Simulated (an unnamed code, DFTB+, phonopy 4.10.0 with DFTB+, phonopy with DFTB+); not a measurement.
# WN2 (P-6m2): a ladder of cost for phonons, part 3 of 4

Aim: how near do cheap force models come to DFT for the phonons of WN2 (P-6m2)?

unnamed code; DFT LDA, scalar-relativistic, plane waves, PAW (first level; the others are named where they enter).

So far, highest frequency (cm⁻¹): step 6 (linear response in the unnamed code) 1126.

**9. From forces to phonons, DFTB+ GFN1-xTB**

Level of this step: GFN1-xTB tight binding, periodic (phonopy 4.10.0 with DFTB+).

Forces over shifts give the constants, symmetry fills in the rest, and the drift of the forces is removed so that the acoustic modes vanish at Γ. Only wavevectors that fit the supercell are exact.

File phonons.py:

```python
import numpy as np
import phonopy

ph = phonopy.load('phonopy_disp.yaml', produce_fc=False, is_nac=False)
f = np.load('forces.npy')
ph.forces = f - f.mean(axis=1, keepdims=True)
ph.produce_force_constants()
ph.symmetrize_force_constants()
ph.run_mesh([3, 3, 3], is_gamma_center=True)
m = ph.get_mesh_dict()
for q, w, x in zip(m['qpoints'], m['weights'], m['frequencies']):
    print('q', np.round(q, 4), 'weight', w, 'THz', np.round(x, 3))
ph.run_mesh([15, 15, 15], is_gamma_center=True)
ph.run_thermal_properties(temperatures=[100, 300], cutoff_frequency=0.05)
for t, F, S, C in zip(*ph.thermal_properties.thermal_properties):
    print(f'T {t:.0f} K  F {F:.3f} kJ/mol  S {S:.3f} J/K/mol  Cv {C:.3f} J/K/mol')
```

On the command line:

```sh
$ python phonons.py
```

Log:

```text
<dir> DeprecationWarning: get_mesh_dict() is deprecated. Use the mesh property to access the Mesh result object; its qpoints, weights, frequencies, eigenvectors, and group_velocities attributes replace the dict keys.
  m = ph.get_mesh_dict()
q [0. 0. 0.] weight 1 THz [-0.     0.     0.    19.184 19.184 19.348 19.348 22.281 24.127]
q [0.3333 0.     0.    ] weight 6 THz [ 6.935  9.965 10.606 17.993 18.575 20.137 20.675 22.999 27.52 ]
q [0.3333 0.3333 0.    ] weight 2 THz [ 9.32  10.494 11.891 17.852 19.739 19.83  20.827 21.846 28.17 ]
q [0.     0.     0.3333] weight 2 THz [ 6.989  6.989 11.372 18.545 18.545 20.528 20.528 23.656 28.266]
q [0.3333 0.     0.3333] weight 12 THz [ 8.481  8.701 10.961 17.841 18.489 20.725 21.712 22.889 26.74 ]
q [0.3333 0.3333 0.3333] weight 4 THz [ 8.494  9.006  9.731 17.89  18.887 20.546 20.72  21.744 25.599]
T 100 K  F 30.884 kJ/mol  S 2.232 J/K/mol  Cv 6.928 J/K/mol
T 300 K  F 28.256 kJ/mol  S 26.223 J/K/mol  Cv 41.733 J/K/mol
```

Worked out from the results:

| Quantity | Value |
| --- | --- |
| mean frequency | 574.6 cm⁻¹ |
| Debye temperature (second moment) | 1137 K |
| logarithmic mean frequency | 528.1 cm⁻¹ |
| highest optical zone-centre mode (no LO-TO term) | 804.8 cm⁻¹ |
| lowest optical zone-centre mode | 639.9 cm⁻¹ |
| lowest mode on the q mesh (acoustic ones at the zone centre apart) | 231.3 cm⁻¹ |
| zero-point energy per atom | 106.9 meV |
| heat capacity at 300 K | 13.91 J/(mol atoms K) |
| vibrational entropy at 300 K | 8.753 J/(mol atoms K) |

No LO-TO term; unit eigenvectors of the mass-weighted matrix. Modes at Γ, with each element's share of the kinetic energy:

```csv
mode,frequency (cm⁻¹),W %,N %
1,0.0,87,13
2,0.0,87,13
3,0.0,87,13
4,639.9,13,87
5,639.9,13,87
6,645.4,0,100
7,645.4,0,100
8,743.2,13,87
9,804.8,0,100
```

Displacements in mode 5 (639.9 cm⁻¹), the largest set to 1:
```
W1   0.01 -0.15  0.00
N2  -0.08  1.00  0.00
N3  -0.08  1.00  0.00
```

Displacements in mode 9 (804.8 cm⁻¹), the largest set to 1:
```
W1   0.00  0.00  0.00
N2   0.00  0.00 -1.00
N3   0.00  0.00  1.00
```

Frequencies (cm⁻¹) at each irreducible wavevector; negative means imaginary. Frequencies by wavevector:

```csv
q (fractions),star,mode 1,mode 2,mode 3,mode 4,mode 5,mode 6,mode 7,mode 8,mode 9
0 0 0,1,0,0,0,639.9,639.9,645.4,645.4,743.2,804.8
0.3333 0 0,6,231.3,332.4,353.8,600.2,619.6,671.7,689.6,767.2,918
0.3333 0.3333 0,2,310.9,350.1,396.6,595.5,658.4,661.5,694.7,728.7,939.6
0 0 0.3333,2,233.1,233.1,379.3,618.6,618.6,684.7,684.7,789.1,942.9
0.3333 0 0.3333,12,282.9,290.2,365.6,595.1,616.7,691.3,724.2,763.5,892
0.3333 0.3333 0.3333,4,283.3,300.4,324.6,596.8,630,685.4,691.2,725.3,853.9
```

Phonopy, no LO-TO term. The phonon branches at the labelled points (cm⁻¹):

```csv
point,branch 1,branch 2,branch 3,branch 4,branch 5,branch 6,branch 7,branch 8,branch 9
Γ,0,0,0,640,640,645,645,743,805
halfway,200,278,308,601,621,674,682,754,887
M,248,373,381,610,624,671,690,774,944
halfway,284,366,385,597,646,661,694,753,941
K,311,350,397,596,658,662,695,729,940
halfway,241,308,321,594,625,667,692,756,901
Γ,0,0,0,640,640,645,645,743,805
halfway,189,189,306,622,622,675,675,776,899
A,271,271,443,615,615,693,693,801,985
halfway,290,292,382,595,621,694,731,789,914
L,305,314,319,585,630,702,725,737,835
halfway,285,303,310,599,631,672,725,736,822
H,274,283,300,622,622,645,722,732,806
halfway,284,299,366,595,622,684,737,782,894
A,271,271,443,615,615,693,693,801,985
jump to L,305,314,319,585,630,702,725,737,835
halfway,276,344,352,604,616,692,709,745,899
M,248,373,381,610,624,671,690,774,944
jump to H,274,283,300,622,622,645,722,732,806
halfway,293,317,349,591,639,675,705,717,887
K,311,350,397,596,658,662,695,729,940
```

The phonon branches as a text plot (rows in cm⁻¹):

```
    964 |       *                ****                **
    923 |    *** ********       *    **            **     **   **
    882 |   *            *             *          *      *    *
    841 |  *              ***  *        ****    **     **    *
    800 |**                  ** *******     ****   ****     *
    759 |***********  **********       ***      ***      ***
    718 |           ** *            ****************** **** *****
    677 |  ******************  ***** ****  **   *******  *** ****
    636 |***********  ************  ****************** *** *****
    595 |  ****************       ************  ************ ****
    554 |
    513 |
    472 |
    431 |                         ***                **
    390 |      ********          *   **            **      *   **
    349 |    ***   ******       *      **        **     ****  ***
    308 |   **     ****  *           ***************   **   *****
    267 |   *   ***    ** *      *****      ***********  *****
    226 |  * ***         **    **
    185 |  **             **
    144 |  *               **  *
    103 | *                 * *
     62 |**                   *
     21 |*                   *
         Γ      M   K        Γ    A       L   H       A|L  M|H  K
```

The phonon density of states has structure finer than the step of the table below, so its rows give means over 25 cm⁻¹, whole bins alone (the curve runs from -10 to 1022 cm⁻¹). Peaks (cm⁻¹: height): N 619.8: 0.0423, 691.3: 0.0388, 905.5: 0.0140; W 282.2: 0.0299, 366.6: 0.0209.

Phonopy on the run's constants, 21x21x15 mesh, Gaussian sigma 7.4 cm-1. The phonon density of states by wavenumber; means over each step; values in 1/cm⁻¹/cell:

```csv
wavenumber (cm⁻¹),N,W
25,4.0e-7,5.7e-6
50,1.1e-5,8.1e-5
75,3.0e-5,2.1e-4
100,4.7e-5,3.3e-4
125,8.7e-5,6.4e-4
150,1.2e-4,9.4e-4
175,1.8e-4,0.00146
200,2.8e-4,0.00246
225,4.1e-4,0.00413
250,7.6e-4,0.00934
275,0.00124,0.0239
300,8.8e-4,0.0219
325,4.6e-4,0.0134
350,4.5e-4,0.0159
375,4.4e-4,0.0165
400,6.9e-5,0.00263
425,2.0e-5,6.4e-4
450,1.5e-6,8.5e-5
475,0,0
500,0,0
525,0,0
550,2.0e-6,0
575,0.00460,7.9e-5
600,0.0363,9.8e-4
625,0.0321,0.00118
650,0.00897,2.4e-4
675,0.0273,7.5e-4
700,0.0313,6.2e-4
725,0.0202,5.8e-4
750,0.0204,4.8e-4
775,0.0112,2.8e-4
800,0.00259,5.9e-5
825,0.00235,6.4e-6
850,0.00468,2.5e-5
875,0.00708,4.6e-5
900,0.0122,8.1e-5
925,0.00976,5.5e-5
950,0.00290,2.2e-5
975,4.3e-4,7.1e-6
1000,2.3e-5,0
```

Harmonic thermodynamic functions per atom, summed over the density of states scaled to three modes an atom; melting is ignored. Thermodynamic functions:

```csv
T (K),F_vib (meV/atom),S (J/mol-atom/K),C_V (J/mol-atom/K)
0,106.9,0,0
50,106.9,0.057,0.23
100,106.7,0.751,2.315
200,104.3,4.217,8.515
300,97.59,8.753,13.91
400,86.15,13.28,17.45
500,70.2,17.43,19.65
600,50.17,21.15,21.05
700,26.49,24.47,21.98
800,-0.43,27.45,22.62
900,-30.29,30.14,23.08
1000,-62.83,32.59,23.41
```

The top of the spectrum, reached at another wavevector, goes from 1126 cm⁻¹ in the first level to 985 cm⁻¹ in the same cell, which was relaxed with LDA and not with GFN1-xTB.

**10. Side by side: unnamed-code LDA and DFTB+ GFN1-xTB**

Modes are matched by rank at each shared wavevector, so modes of unlike symmetry can be paired where their order differs.

Worked out from the results:

* root-mean-square difference: 95.62 cm⁻¹
* largest difference: 321.8 cm⁻¹

The 12 of 51 modes that differ most. Frequencies side by side:

```csv
q (reciprocal lattice),mode,unnamed-code LDA (cm⁻¹),DFTB+ GFN1-xTB (cm⁻¹)
0 0 0,9,1127,804.8
0 0 0.3333,1,105.9,233.1
0 0 0.3333,2,105.9,233.1
0 0 0.3333,3,231.8,379.3
0 0 0.3333,9,1114,942.9
0 0.3333 0,2,188.6,332.4
0 0.3333 0,9,1090,918
0 0.3333 0.3333,3,257.2,365.6
0 0.3333 0.3333,9,1055,892
0.3333 0.3333 0,3,264.2,396.6
0.3333 0.3333 0,9,1073,939.6
0.3333 0.3333 0.3333,9,1027,853.9
```

Differences on the mesh leave out the acoustic modes at Γ and count each listed wavevector once.

The largest difference on the solved modes is 321.8 cm⁻¹, 29 % of the first level's highest frequency, between 1127 and 805 cm⁻¹ as paired by rank.

**11. Relaxing the cell, DFTB+ GFN1-xTB**

A level has its own equilibrium cell, which is sought here; levels that aren't relaxed below take the first one's cell. 

File relax.py:

```python
import os
import numpy as np
from ase.io import read, write
from ase.units import Rydberg
from ase.calculators.dftb import Dftb
from ase.constraints import FixSymmetry
from ase.optimize import BFGS
from ase.filters import FrechetCellFilter

def calculator(label):
    return Dftb(label=label, directory=label, kpts={'size': (9, 9, 8), 'gamma': True}, Hamiltonian_='xTB', Hamiltonian_Method='GFN1-xTB', Hamiltonian_SCCTolerance=1e-8, Hamiltonian_MaxSCCIterations=200, Hamiltonian_Filling='Fermi { Temperature [K] = 300 }', Hamiltonian_Mixer='Broyden { MixingParameter = 0.1 }')

atoms = read('POSCAR')
atoms.set_constraint(FixSymmetry(atoms))
atoms.calc = calculator('relax')
opt = BFGS(FrechetCellFilter(atoms), trajectory='relax.traj')
if not opt.run(fmax=0.002, steps=60):
    raise RuntimeError('relaxation not converged')
print('cell', atoms.cell.cellpar().round(4), 'volume per atom', round(atoms.get_volume() / len(atoms), 4))
atoms.set_constraint()
if not os.environ.get('OMPI_COMM_WORLD_RANK', '0').strip('0'):
    write('POSCAR_relaxed', atoms, format='vasp', direct=True, parallel=False)
```

File POSCAR:

```
W  N 
 1.0000000000000000
     2.8777991873551230   -0.0000000000000000    0.0000000000000000
    -1.4388995936775615    2.4922472032397494    0.0000000000000000
     0.0000000000000000    0.0000000000000000    3.8673214058446055
 W   N  
   1   2
Direct
  0.6666666666666666  0.3333333333333333  0.5000000000000000
 -0.0000000000000000  0.0000000000000000  0.8195122291830317
 -0.0000000000000000 -0.0000000000000000  0.1804877708169683
```

On the command line:

```sh
$ OMP_NUM_THREADS=2 python relax.py
```

Log:

```text
[clock times left out]
Step          Energy          fmax
BFGS:    0     -238.379301        2.432064
BFGS:    1     -238.536856        1.045961
BFGS:    2     -238.591815        0.737392
BFGS:    3     -238.597694        0.062727
BFGS:    4     -238.597933        0.009284
BFGS:    5     -238.597934        0.001531
cell [  2.837    2.837    3.8784  90.      90.     120.    ] volume per atom 9.0113
```

Relaxation path:

```csv
step,energy less that of the first step (eV),largest force (eV/Å),volume (Å³)
1,0.0000,2.4321,27.74
2,-0.1576,1.0466,27.40
3,-0.2125,0.1880,26.91
4,-0.2184,0.0493,27.04
5,-0.2186,0.0002,27.04
6,-0.2186,0.0008,27.03
```

```csv
"conventional cell, symmetrised",before,after,change
a (Å),2.878,2.837,-1.4 %
b (Å),2.878,2.837,-1.4 %
c (Å),3.867,3.878,+0.3 %
volume (Å³/atom),9.25,9.01,-2.5 %
```

The atoms that moved most (Å, as changes of fractional coordinates times the final cell):

```csv
atom,dx,dy,dz,length
N2,0.000,0.000,-0.073,0.073
N3,0.000,0.000,0.073,0.073
```

The relaxed structure:

```xyz
3
Lattice="2.8370 0.0000 0.0000 -1.4185 2.4570 0.0000 0.0000 0.0000 3.8784" Properties=species:S:1:pos:R:3 pbc="T T T"
W     1.4185    0.8190    1.9392
N     0.0000    0.0000    3.1055
N     0.0000    0.0000    0.7728
```

Worked out from the results:

```
volume per atom : 9.011 Å³
```

Its volume is 2.5 % below that of the first level.

**12. Displaced cells, DFTB+ GFN1-xTB (own cell)**

File forces.py:

```python
import os
import numpy as np
from ase.io import read, write
from ase.units import Rydberg
from ase.calculators.dftb import Dftb
from glob import glob

def calculator(label):
    return Dftb(label=label, directory=label, kpts={'size': (3, 3, 3), 'gamma': True}, Hamiltonian_='xTB', Hamiltonian_Method='GFN1-xTB', Hamiltonian_SCCTolerance=1e-8, Hamiltonian_MaxSCCIterations=200, Hamiltonian_Filling='Fermi { Temperature [K] = 300 }', Hamiltonian_Mixer='Broyden { MixingParameter = 0.1 }')

forces = []
for name in sorted(glob('POSCAR-*')):
    atoms = read(name, format='vasp')
    atoms.calc = calculator(name.replace('POSCAR', 'disp'))
    forces.append(atoms.get_forces())
    print(name, 'energy', round(atoms.get_potential_energy(), 6), 'eV  largest force', round(float(abs(forces[-1]).max()), 5), 'eV/A', flush=True)
np.save('forces.npy', np.array(forces))
```

File POSCAR:

```
W  N 
 1.0000000000000000
     2.8370421902956129    0.0000000000000000    0.0000000000000000
    -1.4185210951478064    2.4569506084042456    0.0000000000000000
     0.0000000000000000    0.0000000000000000    3.8783562999999996
 W   N  
   1   2
Direct
  0.6666666666666666  0.3333333333333333  0.5000000000000000
  0.0000000000000000  0.0000000000000000  0.8007322000000001
  0.0000000000000000  0.0000000000000000  0.1992678000000000
```

File displace.py:

```python
import phonopy
from phonopy.interface.calculator import read_crystal_structure, write_supercells_with_displacements
cell, info = read_crystal_structure('POSCAR', interface_mode='vasp')
ph = phonopy.Phonopy(cell, supercell_matrix=[3, 3, 3], primitive_matrix='P')
ph.generate_displacements(distance=0.03)
write_supercells_with_displacements('vasp', ph.supercell, ph.supercells_with_displacements)
ph.save('phonopy_disp.yaml')
print(len(ph.supercells_with_displacements), 'displaced supercells of', len(ph.supercell), 'atoms')
```

On the command line:

```sh
$ python displace.py
$ OMP_NUM_THREADS=2 python forces.py
```

Log:

```text
POSCAR-001 energy -6442.101514 eV  largest force 2.30586 eV/A
POSCAR-002 energy -6442.131124 eV  largest force 0.76494 eV/A
POSCAR-003 energy -6442.130693 eV  largest force 0.78045 eV/A
```

The largest force components lie between 0.76 and 2.3 eV/Å.

**13. Force constants by phonopy, DFTB+ GFN1-xTB (own cell)**

phonons.py is that of step 9.

On the command line:

```sh
$ python phonons.py
```

Log:

```text
<dir> DeprecationWarning: get_mesh_dict() is deprecated. Use the mesh property to access the Mesh result object; its qpoints, weights, frequencies, eigenvectors, and group_velocities attributes replace the dict keys.
  m = ph.get_mesh_dict()
q [0. 0. 0.] weight 1 THz [-0.    -0.    -0.    19.792 19.792 20.12  20.12  20.913 23.139]
q [0.3333 0.     0.    ] weight 6 THz [ 8.959 10.164 12.445 19.734 20.186 21.054 22.115 24.412 26.435]
q [0.3333 0.3333 0.    ] weight 2 THz [ 9.896 10.998 12.162 18.597 20.46  21.049 21.415 22.676 27.101]
q [0.     0.     0.3333] weight 2 THz [ 7.034  7.034 11.582 19.362 19.362 21.058 21.058 24.539 26.965]
q [0.3333 0.     0.3333] weight 12 THz [ 9.855 10.311 11.935 19.352 20.158 21.688 23.158 23.837 25.75 ]
q [0.3333 0.3333 0.3333] weight 4 THz [ 9.137  9.445  9.902 18.14  19.993 21.065 21.412 22.542 24.559]
T 100 K  F 32.428 kJ/mol  S 1.498 J/K/mol  Cv 5.223 J/K/mol
T 300 K  F 30.235 kJ/mol  S 22.987 J/K/mol  Cv 39.608 J/K/mol
```

Worked out from the results:

* mean frequency: 603 cm⁻¹
* Debye temperature (second moment): 1180 K
* logarithmic mean frequency: 562.6 cm⁻¹
* highest optical zone-centre mode (no LO-TO term): 771.8 cm⁻¹
* lowest optical zone-centre mode: 660.2 cm⁻¹
* lowest mode on the q mesh (acoustic ones at the zone centre apart): 234.6 cm⁻¹
* zero-point energy per atom: 112.1 meV
* heat capacity at 300 K: 13.21 J/(mol atoms K)
* vibrational entropy at 300 K: 7.671 J/(mol atoms K)

No LO-TO term; unit eigenvectors of the mass-weighted matrix. Modes at Γ, with each element's share of the kinetic energy:

```csv
mode,frequency (cm⁻¹),W %,N %
1,0.0,87,13
2,0.0,87,13
3,0.0,87,13
4,660.2,0,100
5,660.2,0,100
6,671.1,13,87
7,671.1,13,87
8,697.6,0,100
9,771.8,13,87
```

Displacements in mode 4 (660.2 cm⁻¹), the largest set to 1:
```
W1   0.00  0.00  0.00
N2   0.33  1.00  0.00
N3  -0.33 -1.00  0.00
```

Displacements in mode 9 (771.8 cm⁻¹), the largest set to 1:
```
W1   0.00  0.00 -0.15
N2   0.00  0.00  1.00
N3   0.00  0.00  1.00
```

Frequencies (cm⁻¹) at each irreducible wavevector; negative means imaginary. Frequencies by wavevector:

```csv
q (fractions),star,mode 1,mode 2,mode 3,mode 4,mode 5,mode 6,mode 7,mode 8,mode 9
0 0 0,1,0,0,0,660.2,660.2,671.1,671.1,697.6,771.8
0.3333 0 0,6,298.9,339,415.1,658.2,673.3,702.3,737.7,814.3,881.8
0.3333 0.3333 0,2,330.1,366.9,405.7,620.3,682.5,702.1,714.3,756.4,904
0 0 0.3333,2,234.6,234.6,386.3,645.9,645.9,702.4,702.4,818.5,899.4
0.3333 0 0.3333,12,328.7,343.9,398.1,645.5,672.4,723.4,772.5,795.1,858.9
0.3333 0.3333 0.3333,4,304.8,315.1,330.3,605.1,666.9,702.7,714.2,751.9,819.2
```

Phonopy, no LO-TO term. The phonon branches at the labelled points (cm⁻¹):

```csv
point,branch 1,branch 2,branch 3,branch 4,branch 5,branch 6,branch 7,branch 8,branch 9
Γ,0,0,0,660,660,671,671,698,772
halfway,268,282,367,655,672,710,727,793,835
M,307,382,438,666,675,696,735,824,919
halfway,320,394,404,635,687,695,726,792,911
K,330,367,406,620,682,702,714,756,904
halfway,303,314,378,645,680,701,736,797,856
Γ,0,0,0,660,660,671,671,698,772
halfway,191,191,312,649,649,694,694,803,839
A,272,272,451,643,643,710,710,832,957
halfway,346,349,386,643,673,727,776,828,871
L,323,360,379,632,679,737,769,776,784
halfway,315,324,346,638,674,696,755,766,774
H,296,297,305,648,654,659,744,756,760
halfway,341,358,370,642,676,717,782,821,848
A,272,272,451,643,643,710,710,832,957
jump to L,323,360,379,632,679,737,769,776,784
halfway,333,354,410,653,668,713,754,790,870
M,307,382,438,666,675,696,735,824,919
jump to H,296,297,305,648,654,659,744,756,760
halfway,313,332,356,600,675,691,737,743,853
K,330,367,406,620,682,702,714,756,904
```

The phonon branches as a text plot (rows in cm⁻¹):

```
    937 |       **               ****                ***
    897 |     **  *******            *              *     **   **
    857 |    *           *      *     *            *     *    *
    817 |   *******     *       *********        ******** ** *
    777 |****      ***** *******     ****************   **  *
    737 | * ********  ****  * *     ************   ***  *********
    698 |* ******************* *****   **** *   ***   **  ** ****
    658 |**********     ****************   ********************
    618 |          *****                ****                *****
    578 |
    538 |
    498 |
    458 |                         **                  **
    419 |     ********           *  **              **   ***    *
    379 |   ** ***********            ******      **    * **   **
    339 |     *    ******       *    ********   *****   ***  ****
    299 |   *******      **         *       *****    *     ****
    259 |  **              *     ***                  **
    219 |  *              *    **
    179 |                  **
    140 | *                 *  *
    100 | *                   *
     60 |*                    *
     20 |                    *
         Γ      M   K        Γ    A       L   H       A|L  M|H  K
```

The phonon density of states has structure finer than the step of the table below, so its rows give means over 50 cm⁻¹, whole bins alone (the curve runs from -10 to 993 cm⁻¹). Peaks (cm⁻¹: height): N 671.1: 0.0410, 721.6: 0.0296, 866.7: 0.0122; W 324.3: 0.0347.

Phonopy on the run's constants, 21x21x15 mesh, Gaussian sigma 7.2 cm-1. Table of phonon density of states by wavenumber; means over each step; values in 1/cm⁻¹/cell:

```csv
wavenumber (cm⁻¹),N,W
50,6.6e-6,4.8e-5
100,3.5e-5,2.4e-4
150,7.6e-5,5.6e-4
200,1.5e-4,0.00123
250,2.9e-4,0.00280
300,0.00107,0.0158
350,0.00102,0.0214
400,4.1e-4,0.0138
450,1.6e-5,0.00104
500,0,0
550,0,0
600,0.00212,3.9e-5
650,0.0302,9.5e-4
700,0.0258,8.2e-4
750,0.0230,6.0e-4
800,0.0195,4.4e-4
850,0.00958,1.4e-4
900,0.00647,6.6e-5
950,3.0e-4,6.9e-6
```

Harmonic thermodynamic functions per atom, summed over the density of states scaled to three modes an atom; melting is ignored. Thermodynamic functions:

```csv
T (K),F_vib (meV/atom),S (J/mol-atom/K),C_V (J/mol-atom/K)
0,112.1,0,0
50,112.1,0.032,0.127
100,112,0.505,1.745
200,110.2,3.457,7.676
300,104.4,7.671,13.21
400,94.22,12.02,16.93
500,79.63,16.07,19.27
600,61.04,19.72,20.77
700,38.88,23,21.76
800,13.48,25.96,22.45
900,-14.84,28.63,22.93
1000,-45.79,31.07,23.3
```

The top of the spectrum, reached at another wavevector, goes from 1126 cm⁻¹ in the first level to 957 cm⁻¹, in a cell 2.5 % smaller.

**14. Side by side: unnamed-code LDA and DFTB+ GFN1-xTB (own cell)**

Modes are paired by rank here, not by symmetry.

Numbers from this step:

```yaml
root_mean_square_difference: 121.3 cm⁻¹
largest_difference: 354.7 cm⁻¹
```

The 12 of 51 modes that differ most. Frequencies side by side:

```csv
q (reciprocal lattice),mode,unnamed-code LDA (cm⁻¹),DFTB+ GFN1-xTB (own cell) (cm⁻¹)
0 0 0,9,1127,771.8
0 0 0.3333,3,231.8,386.3
0 0 0.3333,9,1114,899.4
0 0.3333 0,2,188.6,339
0 0.3333 0,3,256.4,415.1
0 0.3333 0,9,1090,881.8
0 0.3333 0.3333,1,183.8,328.7
0 0.3333 0.3333,3,257.2,398.1
0 0.3333 0.3333,9,1055,858.9
0.3333 0.3333 0,3,264.2,405.7
0.3333 0.3333 0,9,1073,904
0.3333 0.3333 0.3333,9,1027,819.2
```

Differences on the mesh leave out the acoustic modes at Γ and count each listed wavevector once.

The largest difference on the solved modes is 354.7 cm⁻¹, 31 % of the first level's highest frequency, between 1127 and 772 cm⁻¹ as paired by rank.

[end of part 3 of 4]

[Host names and launcher messages were left out of these logs when they were recorded.]

[Logs are printed without paths, hosts, clocks, repeated set-up lines and the standing remarks that a program may print on its own settings, such as how far it seeks lower states.]

[Hosts, paths, dates, database ids (printed as entryN), source tags and the programs' standing remarks are cut or masked in the printed files.]
